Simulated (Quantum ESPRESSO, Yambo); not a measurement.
Related calculations, starting from AlN (P6_3mc).

The database entry behind the starting cell differs from later determinations by our own check (inner coordinate u about 0.002 short), so it need not match the best structure at ambient conditions.

```xyz
4
Lattice="3.1130 0.0000 0.0000 -1.5565 2.6959 0.0000 0.0000 0.0000 4.9810" Properties=species:S:1:pos:R:3 pbc="T T T"
Al    0.0000    1.7973    0.0000
Al    1.5565    0.8986    2.4905
N     0.0000    1.7973    1.8928
N     1.5565    0.8986    4.3833
```

The cell and positions come from the Crystallography Open Database and are kept as given unless a step says otherwise.

G0W0 on PBE (3×3×4 mesh, Godby-Needs plasmon pole) with the bands raised and the other setting held. Program: Yambo 5.3.0.

```
                             run  1000 / bands  G0W0 gap (eV)
501 bands, screening to 210.9 eV         1.996          5.648
237 bands, screening to 210.9 eV         4.219          5.615
132 bands, screening to 210.9 eV         7.576          5.558
 69 bands, screening to 210.9 eV         14.49          5.474
 36 bands, screening to 210.9 eV         27.78          5.435
```

Question: Fit the values against 1000 / bands by a straight line and predict the withheld run, 360 bands, screening to 210.9 eV (1000 / bands = 2.778). How good is the prediction?

Least squares: the means are x = 11.21 and y = 5.546 eV; Σ(x − x̄)(y − ȳ) = -3.548 and Σ(x − x̄)² = 432.2, so the slope is -0.008208.

G0W0: 5.638 −0.00821 x eV, with an r.m.s. residual of 0.028 eV. It predicts 5.615 eV; the run gave 5.639 eV, a miss of +0.024 eV, 11 % of the range of the series. The form holds roughly.

With all rows in place the slope between neighbours lies between -0.01723 and -0.002974, so the series is no line and its intercept is not to be trusted; the two rows nearest to it give 5.672 eV.

Bands and cutoff are coupled, so one setting never gives the basis limit.

Limits: not at the basis limit; coarse k mesh.

Measured cost of this study's runs, whether or not they are used above (PBE, AlN, 4 atoms, cutoff 72 Ry), all on 4 MPI ranks of Arm Neoverse V1, shared host:

| program | run | k-mesh | bands | wall time |
| --- | --- | --- | --- | --- |
| Quantum ESPRESSO's pw.x | SCF | 6×6×4 | – | 5.6 s |
| Quantum ESPRESSO's pw.x | states at fixed density | 3×3×4 | 501 | 87 s |

Each time is that of one step. Some steps read the files of earlier runs, which need not all be listed here.

[Paths, hosts, dates, memory and timing lines, banners, echoed tables and standing remarks are left out of the program output.]

[Logs are printed without paths, hosts, clocks, repeated set-up lines and the standing remarks that a program may print on its own settings, such as how far it seeks lower states.]

[Runs of the session that timed out or met a known fault of the program may be left out.]

[Hosts, paths, dates, database ids (printed as entryN), source tags and the programs' standing remarks are cut or masked in the printed files.]

[This study's Quantum ESPRESSO runs used version 7.5.]
